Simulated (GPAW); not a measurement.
# Ti K-edge XANES of LiTiO2 (R3m), part 2 of 4

How does the Ti K edge of LiTiO2 (R3m) move when the bonds are compressed or stretched?

GPAW 26.7.0; X-ray absorption from dipole matrix elements to empty bands, plane-wave PAW LDA.

So far. Step 2 (The field without a hole): The mesh shows no gap, so the system is treated as a metal and the core electron is put at the Fermi level (neutral cell).

## 4. Spectrum with XCH, Ti atom 1

The holes are 5.8 Å apart. In GPAW the data set carries the hole's charge, so charge=0 means a charged cell and charge=-1 a neutral one. The excited electron is kept in the cell, where it fills the lowest empty states and screens the hole. After the field has converged, empty bands are computed with the density fixed and the dipole matrix elements are summed.

The absorber has 3 O at 2.06 Å and 3 O at 2.07 Å (octahedral, site symmetry 3m).

xas.py reads:

```python
import numpy as np
from ase import Atoms
from ase.parallel import parprint, paropen
from gpaw import GPAW, PW, FermiDirac, Mixer, MixerDif, setup_paths
from gpaw.test import gen
setup_paths.insert(0, '.')
gen('Ti', name='fch1s', xcname='LDA', corehole=(1, 0, 1), write_xml=True)
from gpaw.mpi import world
world.barrier()

atoms = Atoms('Ti4O8Li4',
    cell=[[-5.83485126, 0, 0],
     [2.91742563, -5.05312942, 0],
     [2.91742563, -1.68437647, 5.22609084]],
    scaled_positions=[[0.001256, 0.998744, 0.003768],
     [0.501256, 0.498744, 0.003768],
     [0.501256, 0.998744, 0.003768],
     [0.001256, 0.498744, 0.003768],
     [0.411449, 0.588551, 0.234347],
     [0.911449, 0.088551, 0.234347],
     [0.911449, 0.588551, 0.234347],
     [0.411449, 0.088551, 0.234347],
     [0.592647, 0.407353, 0.777941],
     [0.092647, 0.907353, 0.777941],
     [0.092647, 0.407353, 0.777941],
     [0.592647, 0.907353, 0.777941],
     [0.827982, 0.172018, 0.483946],
     [0.327982, 0.672018, 0.483946],
     [0.327982, 0.172018, 0.483946],
     [0.827982, 0.672018, 0.483946]],
    pbc=True)
atoms.calc = calc = GPAW(legacy_gpaw=True, mode=PW(500), xc='LDA', setups={0: 'fch1s'},
    kpts={'size': (4, 4, 4), 'gamma': True}, occupations=FermiDirac(0.1),
    charge=-1, mixer=Mixer(0.1, 5, 50), maxiter=150,
    convergence={'density': 0.0001}, txt='scf.txt')
energy = atoms.get_potential_energy() + calc.get_reference_energy()
ef = calc.get_fermi_level()
out = dict(energy=energy, fermi=ef, forces=atoms.get_forces().tolist())
parprint(f'all-electron energy {energy:.4f} eV, Fermi level {ef:.4f} eV')
ev = np.array([[calc.get_eigenvalues(k, s) for k in range(len(calc.get_ibz_k_points()))] for s in range(calc.get_number_of_spins())])
out['homo'], out['lumo'], out['counts'] = ev[ev < ef].max(), ev[ev > ef].min(), sorted(set((ev < ef).sum((0, 2)).tolist()))
out['filled'] = (ev[:, 0] < ef).sum(1).tolist()

from ase.units import Ha
from gpaw.xas import dipole_matrix_elements
nb = int(calc.get_number_of_electrons() / 2) + 115
top, nb = nb, nb + 8 + nb // 12
nscf = calc.fixed_density(kpts={'size': (5, 5, 5), 'gamma': True}, nbands=nb,
    convergence={'bands': top, 'eigenstates': 1e-5}, maxiter=60, txt='nscf.txt')
cell = atoms.cell.array
ops = [cell.T @ U.T @ np.linalg.inv(cell.T) for U in nscf.wfs.kd.symmetry.op_scc]
E = np.arange(-6, 34, 0.1)
fwhm = np.interp(E, [4, 25], [0.94, 3.5])
Y, X, zero, highest = 0, 0, 1e9, 1e9
for spin in range(nscf.get_number_of_spins()):
    wfs = nscf.wfs
    A = dipole_matrix_elements(wfs.setups[0])
    eps = np.zeros((wfs.kd.nibzkpts, nb))
    d = np.zeros((3, A.shape[1], wfs.kd.nibzkpts, nb), complex)
    for kpt in wfs.kpt_u:
        if kpt.s == spin and 0 in kpt.P_ani:
            eps[kpt.k] = kpt.eps_n * Ha
            d[:, :, kpt.k] = (kpt.weight * wfs.nspins / 2) ** 0.5 * np.inner(A, kpt.P_ani[0])
    world.sum(eps)
    world.sum(d)
    T = np.einsum('amkn,bmkn->abkn', d, d.conj()).real
    T = sum(np.einsum('ai,ijkn,bj->abkn', R, T, R) for R in ops) / len(ops)
    empty = eps > ef
    zero, highest = min(zero, eps[empty].min()), min(highest, eps[:, top - 1].min())
    lines = [(eps, T, empty)] if spin == 0 else lines + [(eps, T, empty)]
for eps, T, empty in lines:
    f = np.einsum('aakn->akn', T).reshape(3, -1)
    x = eps.ravel() - zero
    w = np.interp(x, E, fwhm) / 2.35482
    g = np.exp(-0.5 * ((E[:, None] - x) / w) ** 2) / (w * (2 * np.pi) ** 0.5)
    Y = Y + (f * empty.ravel()) @ g.T
    X = X + (f * ~empty.ravel()) @ g.T
out.update(E=E.round(2).tolist(), xas=Y.tolist(), xes=X.tolist(), zero=zero, valid=highest - zero, nk=len(eps), nb=nb)
for i in range(0, len(E), 10):
    parprint(f'{E[i]:7.2f}', *(f'{v:10.3e}' for v in Y[:, i]))
import json
with paropen('out.json', 'w') as f:
    json.dump(out, f)
```

On the command line:

```sh
OMP_NUM_THREADS=1 mpirun -n 2 gpaw python xas.py
```

Numbers of over 12 decimals in the logs are rounded to 6 here.

What it wrote:

```text
Input parameters:
  charge: -1
  convergence: {density: 0.0001}
  kpts: {gamma: True,
         size: (4, 4, 4)}
  maxiter: 150
  mixer: {backend: pulay,
          beta: 0.1,
          method: separate,
          nmaxold: 5,
          weight: 50}
  mode: {ecut: 500.0,
         name: pw}
  occupations: {fixmagmom: False,
                name: fermi-dirac,
                width: 0.1}
  setups: {0: fch1s}

Initialize ...

[... PAW data sets ...]

Reference energy: -104735.156624  # eV

Spin-paired calculation

[... convergence settings ...]
Symmetries present (total): 2
  [... symmetry matrices ...]

64 k-points: 4 x 4 x 4 Monkhorst-Pack grid + [1/8,1/8,1/8]
24 k-points in the irreducible part of the Brillouin zone
       k-points in crystal coordinates                weights
   0:     0.00000000    0.00000000    0.00000000          1/64
   1:     0.00000000    0.00000000    0.25000000          2/64
   2:     0.00000000    0.00000000    0.50000000          1/64
   3:     0.00000000    0.25000000   -0.25000000          2/64
   4:     0.00000000    0.25000000    0.00000000          2/64
   5:     0.00000000    0.25000000    0.25000000          2/64
   6:     0.00000000    0.25000000    0.50000000          2/64
   7:     0.00000000    0.50000000    0.00000000          1/64
   8:     0.00000000    0.50000000    0.25000000          2/64
   9:     0.00000000    0.50000000    0.50000000          1/64
          ...
  23:     0.50000000    0.50000000    0.50000000          2/64

Wave functions: Plane wave expansion
  Cutoff energy: 500.000 eV
  Number of coefficients (min, max): 3890, 3949
  Pulay-stress correction: 0.000000 eV/Ang^3 (de/decut=0.000000)
  Using FFTW library
  Wavefunction extrapolation:
    Improved wavefunction reuse through dual PAW basis

Occupation numbers: Fermi-Dirac:
  width: 0.1000  # eV

Eigensolver
   Davidson(niter=2)

Densities:
  Coarse grid: 35*35*35 grid
  Fine grid: 70*70*70 grid
  Total Charge: 0.000000

Density mixing:
  Method: separate
  Backend: pulay
  Linear mixing parameter: 0.1
  old densities: 5
  Width of damping distribution: 1.1
  Damping of long wavelength oscillations: 50

[... Hamiltonian set-up ...]
Number of atoms: 16
Number of atomic orbitals: 100
Number of bands in calculation: 65
Number of valence electrons: 101
Bands to converge: occupied

... initialized

Initializing position-dependent things.

Density initialized from atomic densities
Creating initial wave functions:
  65 bands from LCAO basis set

                    O      O
              Li     Li
           O      O  O      O
               Li     Li
            O      O
                 Ti     Ti

                  Ti     Ti

Atomic positions and initial magnetic moments

Positions:
   0 Ti     2.917426   -5.053129    0.019692    ( 0.0000,  0.0000,  0.0000)
   1 Ti    -1.458713   -2.526565    0.019692    ( 0.0000,  0.0000,  0.0000)
   2 Ti    -0.000000   -5.053129    0.019692    ( 0.0000,  0.0000,  0.0000)
   3 Ti     1.458713   -2.526565    0.019692    ( 0.0000,  0.0000,  0.0000)
   4 O      0.000000   -3.368753    1.224719    ( 0.0000,  0.0000,  0.0000)
   5 O     -4.376138   -0.842188    1.224719    ( 0.0000,  0.0000,  0.0000)
   6 O     -2.917426   -3.368753    1.224719    ( 0.0000,  0.0000,  0.0000)
[...]
13 Li     1.458713   -4.210941    2.529146    ( 0.0000,  0.0000,  0.0000)
  14 Li     0.000000   -1.684376    2.529146    ( 0.0000,  0.0000,  0.0000)
  15 Li    -1.458713   -4.210941    2.529146    ( 0.0000,  0.0000,  0.0000)

Unit cell:
           periodic     x           y           z      points  spacing
  1. axis:    yes   -5.834851    0.000000    0.000000    35     0.1374
  2. axis:    yes    2.917426   -5.053129    0.000000    35     0.1374
  3. axis:    yes    2.917426   -1.684376    5.226091    35     0.1493

  Lengths:   5.834851   5.834851   6.217759
  Angles:   62.017065 117.982936 120.000000

Effective grid spacing dv^(1/3) = 0.1532

iter:   1  -158.547973
iter:   2  -139.068727   -0.43  -0.98
iter:   3  -137.130269   -0.68  -1.17
iter:   4  -136.538945   -0.68  -1.30
iter:   5  -141.712615   -0.88  -1.45
iter:   6  -140.839863   -1.84  -1.46
iter:   7  -136.724913   -1.11  -1.53
iter:   8  -137.033822   -2.38  -1.88
iter:   9  -136.618357   -2.06  -1.83
iter:  10  -136.493860   -3.35  -2.02
iter:  11  -136.581125   -2.78  -2.38
iter:  12  -136.475488   -3.33  -2.14
iter:  13  -136.474250   -3.90  -2.91
iter:  14  -136.474363c  -4.61  -3.28
iter:  15  -136.474537c  -4.85  -3.30
iter:  16  -136.474370c  -5.45  -3.38
iter:  17  -136.474395c  -6.05  -3.79
iter:  18  -136.474378c  -6.12  -3.78
iter:  19  -136.474367c  -6.87  -4.26c
iter:  20  -136.474362c  -7.35  -4.61c
iter:  21  -136.474357c  -7.70c -4.73c

Converged after 21 iterations.

Dipole moment: (-4.398007, 2.539189, -2.295596) |e|*Ang

Energy contributions relative to reference atoms: (reference = -104735.156624)

Kinetic:        +94.929938
Potential:     -103.664586
External:        +0.000000
XC:            -127.388193
Entropy (-ST):   -0.234074
Local:           -0.234480
SIC:             +0.000000
--------------------------
Free energy:   -136.591394
Extrapolated:  -136.474357

Showing only first 2 kpts
 Kpt  Band  Eigenvalues  Occupancy
  0    48      6.41055    1.99978
  0    49      6.44750    1.99968
  0    50      6.44764    1.99968
  0    51      7.53033    0.22254

  1    48      6.46573    1.99962
  1    49      6.49697    1.99948
  1    50      6.49713    1.99948
[...]
Fermi level: 7.32255

No gap
No difference between direct/indirect transitions

Forces in eV/Ang:
  0 Ti    0.00000    0.00006    0.04515
  1 Ti   -0.01134    0.00653    0.02089
  2 Ti    0.00000   -0.01308    0.02089
  3 Ti    0.01134    0.00653    0.02089
  4 O     0.00000   -0.00005   -0.62221
  5 O     0.10665   -0.06164   -0.46036
  6 O     0.00000    0.12334   -0.45991
[...]
13 Li    0.06102   -0.03517   -0.08642
 14 Li    0.00000    0.07039   -0.08641
 15 Li   -0.06102   -0.03517   -0.08642
Scalar-relativistic atomic LDA calculation for Ti (Titanium, Z=22)
Core hole in 1s state (1s occupation: 1.0)
600 radial gridpoints.
|------------------------------------------------|
|------------------------------------------------|
[... the atom generator's iteration count ...]

Energy contributions:
-------------------------
Kinetic:     +672.671614
XC:           -34.028348
Potential:  -1307.172598
-------------------------
Total:       -668.529332

state      eigenvalue         ekin         rmax
-----------------------------------------------
1s^1.0 :  -187.828620   240.500426        0.045
2s^2.0 :   -22.002726    43.832967        0.262
2p^6.0 :   -18.989232    43.629197        0.209
3s^2.0 :    -2.983269     9.467322        0.829
3p^6.0 :    -2.108060     8.391345        0.840
3d^2.0 :    -0.666650     5.344221        0.850
4s^2.0 :    -0.460559     1.379460        2.509
4p^0.0 :    -0.300118     0.992184        2.957
-----------------------------------------------
(units: Bohr and Hartree)

Generating PAW setup
Kinetic energy of the core from tauc = 593.006444694578
Cutoffs:
rc(s)=2.400
rc(p)=2.000
rc(d)=2.000
rc(vbar)=1.800
rc(comp)=2.300
rc(nct)=2.400

Kinetic energy of the core states: 589.941539
Charge: 1.0
Core electrons: 9.0
Valence electrons: 12.0
Pseudo-core charge: 0.000000
Shape function alpha=1.890
Pseudo-electron charge 5.350237
state    eigenvalue         norm
--------------------------------
3s(2) :    -2.983269     0.223229
4s(2) :    -0.460559     1.020774
3p(6) :    -2.108060     0.336604
4p(0) :    -0.300118     0.967107
3d(2) :    -0.666650     0.421304
*d    :     0.333350
--------------------------------

Diagonalizing with gridspacing h=0.050

state   all-electron     PAW
-------------------------------
3s:      -2.983269    -2.983558
3p:      -2.108060    -2.108705
3d:      -0.666650    -0.667242
*f:                   -0.026873
-------------------------------
<dir> UserWarning: Initial realspace grid (32,32,35) inconsistent with symmetries.
  warnings.warn(
<dir> UserWarning: Using symmetrized grid: (35,35,35).

  warnings.warn('Using symmetrized grid: ({},{},{}).\n'.format(*N_c))
<dir> UserWarning: Initial realspace grid (32,32,35) inconsistent with symmetries.
  warnings.warn(
<dir> UserWarning: Using symmetrized grid: (35,35,35).

  warnings.warn('Using symmetrized grid: ({},{},{}).\n'.format(*N_c))
all-electron energy -104871.6310 eV, Fermi level 7.3226 eV
[...]
31.00  6.353e-07  6.353e-07  3.742e-07
  32.00  6.363e-07  6.363e-07  3.187e-07
  33.00  6.010e-07  6.010e-07  2.842e-07
```

Wall time 8.3 min (2 MPI ranks of Arm Neoverse V2, shared host); peak memory 0.76 GiB; 17 min of CPU time.

The Ti K spectrum, Ti atom 1, excited-electron core hole (neutral cell) (energy from the lowest empty level; intensity scaled to a mean of 1 over the first 20 eV; polarised curves are means over the symmetry-equivalent atoms):

| E (eV) | isotropic | ε ⊥ c | ε ∥ c |
| --- | --- | --- | --- |
| -2.0 | 0.00 | 0.00 | 0.00 |
| -1.4 | 0.00 | 0.00 | 0.00 |
| -0.8 | 0.00 | 0.00 | 0.00 |
| -0.2 | 0.01 | 0.01 | 0.00 |
| 0.4 | 0.01 | 0.01 | 0.00 |
| 1.0 | 0.01 | 0.01 | 0.01 |
| 1.6 | 0.02 | 0.01 | 0.02 |
| 2.2 | 0.04 | 0.03 | 0.06 |
| 2.8 | 0.06 | 0.05 | 0.07 |
| 3.4 | 0.05 | 0.05 | 0.04 |
| 4.0 | 0.04 | 0.05 | 0.02 |
| 4.6 | 0.14 | 0.17 | 0.06 |
| 5.2 | 0.37 | 0.45 | 0.21 |
| 5.8 | 0.45 | 0.49 | 0.37 |
| 6.4 | 0.33 | 0.27 | 0.45 |
| 7.0 | 0.42 | 0.40 | 0.47 |
| 7.6 | 0.83 | 1.00 | 0.49 |
| 8.2 | 1.17 | 1.51 | 0.49 |
| 8.8 | 1.08 | 1.29 | 0.66 |
| 9.4 | 0.85 | 0.73 | 1.10 |
| 10.0 | 0.75 | 0.45 | 1.37 |
| 10.6 | 0.72 | 0.48 | 1.19 |
| 11.2 | 0.79 | 0.74 | 0.89 |
| 11.8 | 1.00 | 1.07 | 0.86 |
| 12.4 | 1.24 | 1.31 | 1.11 |
| 13.0 | 1.47 | 1.48 | 1.46 |
| 13.6 | 1.63 | 1.59 | 1.72 |
| 14.2 | 1.67 | 1.58 | 1.84 |
| 14.8 | 1.61 | 1.50 | 1.84 |
| 15.4 | 1.55 | 1.47 | 1.70 |
| 16.0 | 1.60 | 1.66 | 1.48 |
| 16.6 | 1.86 | 2.11 | 1.35 |
| 17.2 | 2.23 | 2.63 | 1.42 |
| 17.8 | 2.49 | 2.91 | 1.64 |
| 18.4 | 2.47 | 2.75 | 1.92 |
| 19.0 | 2.21 | 2.25 | 2.13 |
| 19.6 | 1.87 | 1.70 | 2.20 |
| 20.2 | 1.58 | 1.32 | 2.10 |
| 20.8 | 1.38 | 1.13 | 1.89 |
| 21.4 | 1.24 | 1.04 | 1.65 |
| 22.0 | 1.14 | 0.98 | 1.46 |
| 22.6 | 1.08 | 0.94 | 1.35 |
| 23.2 | 1.04 | 0.89 | 1.33 |
| 23.8 | 1.02 | 0.85 | 1.36 |
| 24.4 | 1.01 | 0.81 | 1.40 |
| 25.0 | 0.99 | 0.78 | 1.42 |
| 25.6 | 0.97 | 0.76 | 1.39 |
| 26.2 | 0.94 | 0.75 | 1.32 |
| 26.8 | 0.93 | 0.77 | 1.24 |
| 27.4 | 0.93 | 0.82 | 1.16 |
| 28.0 | 0.96 | 0.89 | 1.10 |
| 28.6 | 1.02 | 1.00 | 1.05 |
| 29.2 | 1.08 | 1.12 | 1.01 |
| 29.8 | 1.14 | 1.23 | 0.95 |
| 30.4 | 1.17 | 1.31 | 0.88 |
| 31.0 | 1.17 | 1.36 | 0.80 |
| 31.6 | 1.15 | 1.37 | 0.72 |

Main maxima below 30 eV (height): 5.6 eV (0.46), 8.4 eV (1.19), 14.1 eV (1.67) and 18.1 eV (2.52). A K edge sees empty p states. The first eV above the zero hold little dipole weight, as the lowest empty bands are of d character; the main edge, of 4p character, rises through 0.6 near 7 eV above the zero.

The total-energy difference is 4970.65 eV. One term is added: -22.68 eV, since the hole is spin-paired here and a spin-polarised one costs that much less in the free atom (computed apart). The photon energy is then 4947.97 eV. The tabulated edge of the element is 4966 eV. The functional leaves an error in such absolute values: in the free atom LDA prices this hole 13.2 eV below PBE (computed apart), and PBE is itself good to a few eV.

## 5. Reference energy of the supercell

The cell changes for the next run, so it gets a reference energy of its own.

The cell differs from the one that the last finished run ended in (a 5.835 → 5.716 Å, b 5.835 → 5.716 Å, c 6.218 → 6.091 Å).

scf.py reads:

```python
import numpy as np
from ase import Atoms
from ase.parallel import parprint, paropen
from gpaw import GPAW, PW, FermiDirac, Mixer, MixerDif, setup_paths
from gpaw.test import gen
setup_paths.insert(0, '.')
gen('Ti', name='nch1s', xcname='LDA', corehole=(1, 0, 0), write_xml=True)
from gpaw.mpi import world
world.barrier()

atoms = Atoms('Ti4O8Li4',
    cell=[[-5.71573924, 0, 0],
     [2.85786962, -4.94997538, 0],
     [2.85786962, -1.64999179, 5.11940599]],
    scaled_positions=[[0.001256, 0.998744, 0.003768],
     [0.501256, 0.498744, 0.003768],
     [0.501256, 0.998744, 0.003768],
     [0.001256, 0.498744, 0.003768],
     [0.411449, 0.588551, 0.234347],
     [0.911449, 0.088551, 0.234347],
     [0.911449, 0.588551, 0.234347],
     [0.411449, 0.088551, 0.234347],
     [0.592647, 0.407353, 0.777941],
     [0.092647, 0.907353, 0.777941],
     [0.092647, 0.407353, 0.777941],
     [0.592647, 0.907353, 0.777941],
     [0.827982, 0.172018, 0.483946],
     [0.327982, 0.672018, 0.483946],
     [0.327982, 0.172018, 0.483946],
     [0.827982, 0.672018, 0.483946]],
    pbc=True)
atoms.calc = calc = GPAW(legacy_gpaw=True, mode=PW(500), xc='LDA', setups={0: 'nch1s'},
    kpts={'size': (4, 4, 4), 'gamma': True}, occupations=FermiDirac(0.1),
    charge=0, mixer=Mixer(0.1, 5, 50), maxiter=150,
    convergence={'density': 0.0001}, txt='scf.txt')
energy = atoms.get_potential_energy() + calc.get_reference_energy()
ef = calc.get_fermi_level()
out = dict(energy=energy, fermi=ef, forces=atoms.get_forces().tolist())
parprint(f'all-electron energy {energy:.4f} eV, Fermi level {ef:.4f} eV')
ev = np.array([[calc.get_eigenvalues(k, s) for k in range(len(calc.get_ibz_k_points()))] for s in range(calc.get_number_of_spins())])
out['homo'], out['lumo'], out['counts'] = ev[ev < ef].max(), ev[ev > ef].min(), sorted(set((ev < ef).sum((0, 2)).tolist()))
out['filled'] = (ev[:, 0] < ef).sum(1).tolist()
import json
with paropen('out.json', 'w') as f:
    json.dump(out, f)
```

On the command line:

```sh
OMP_NUM_THREADS=1 mpirun -n 2 gpaw python scf.py
```

What it wrote:

```text
Input parameters:
  convergence: {density: 0.0001}
  kpts: {gamma: True,
         size: (4, 4, 4)}
  maxiter: 150
  mixer: {backend: pulay,
          beta: 0.1,
          method: separate,
          nmaxold: 5,
          weight: 50}
  mode: {ecut: 500.0,
         name: pw}
  occupations: {fixmagmom: False,
                name: fermi-dirac,
                width: 0.1}
  setups: {0: nch1s}

Initialize ...

[...]
<dir> UserWarning: Initial realspace grid (30,30,32) inconsistent with symmetries.
  warnings.warn(
<dir> UserWarning: Using symmetrized grid: (32,32,32).

  warnings.warn('Using symmetrized grid: ({},{},{}).\n'.format(*N_c))
<dir> UserWarning: Initial realspace grid (30,30,32) inconsistent with symmetries.
  warnings.warn(
<dir> UserWarning: Using symmetrized grid: (32,32,32).

  warnings.warn('Using symmetrized grid: ({},{},{}).\n'.format(*N_c))
all-electron energy -109842.6367 eV, Fermi level 8.2475 eV
[key lines of the parts left out:]
Converged after 21 iterations.
Dipole moment: (-4.298509, 2.481744, -2.201445) |e|*Ang
Free energy:   -125.236977
Fermi level: 8.24745
```

Wall time 89 s (2 MPI ranks); peak memory 0.37 GiB; 3 min of CPU time.

Reference energy: -109842.637 eV with the cores included.

(Continued in part 3 of 4.)

[Banner, clock and machine lines of the logs are left out without a mark of their own.]

[Logs are printed without paths, hosts, clocks, repeated set-up lines and the standing remarks that a program may print on its own settings, such as how far it seeks lower states.]

[Hosts, paths, dates, database ids (printed as entryN), source tags and the programs' standing remarks are cut or masked in the printed files.]

[Lists of maxima count a maximum above −3 eV only where it reaches 4 % of the highest in the window and stands out from its surroundings by 2 % of it (1.5 % where it reaches 55 %); shoulders and weaker maxima are passed over, and of the rest the first, up to two pre-edge ones and the few strongest are named.]
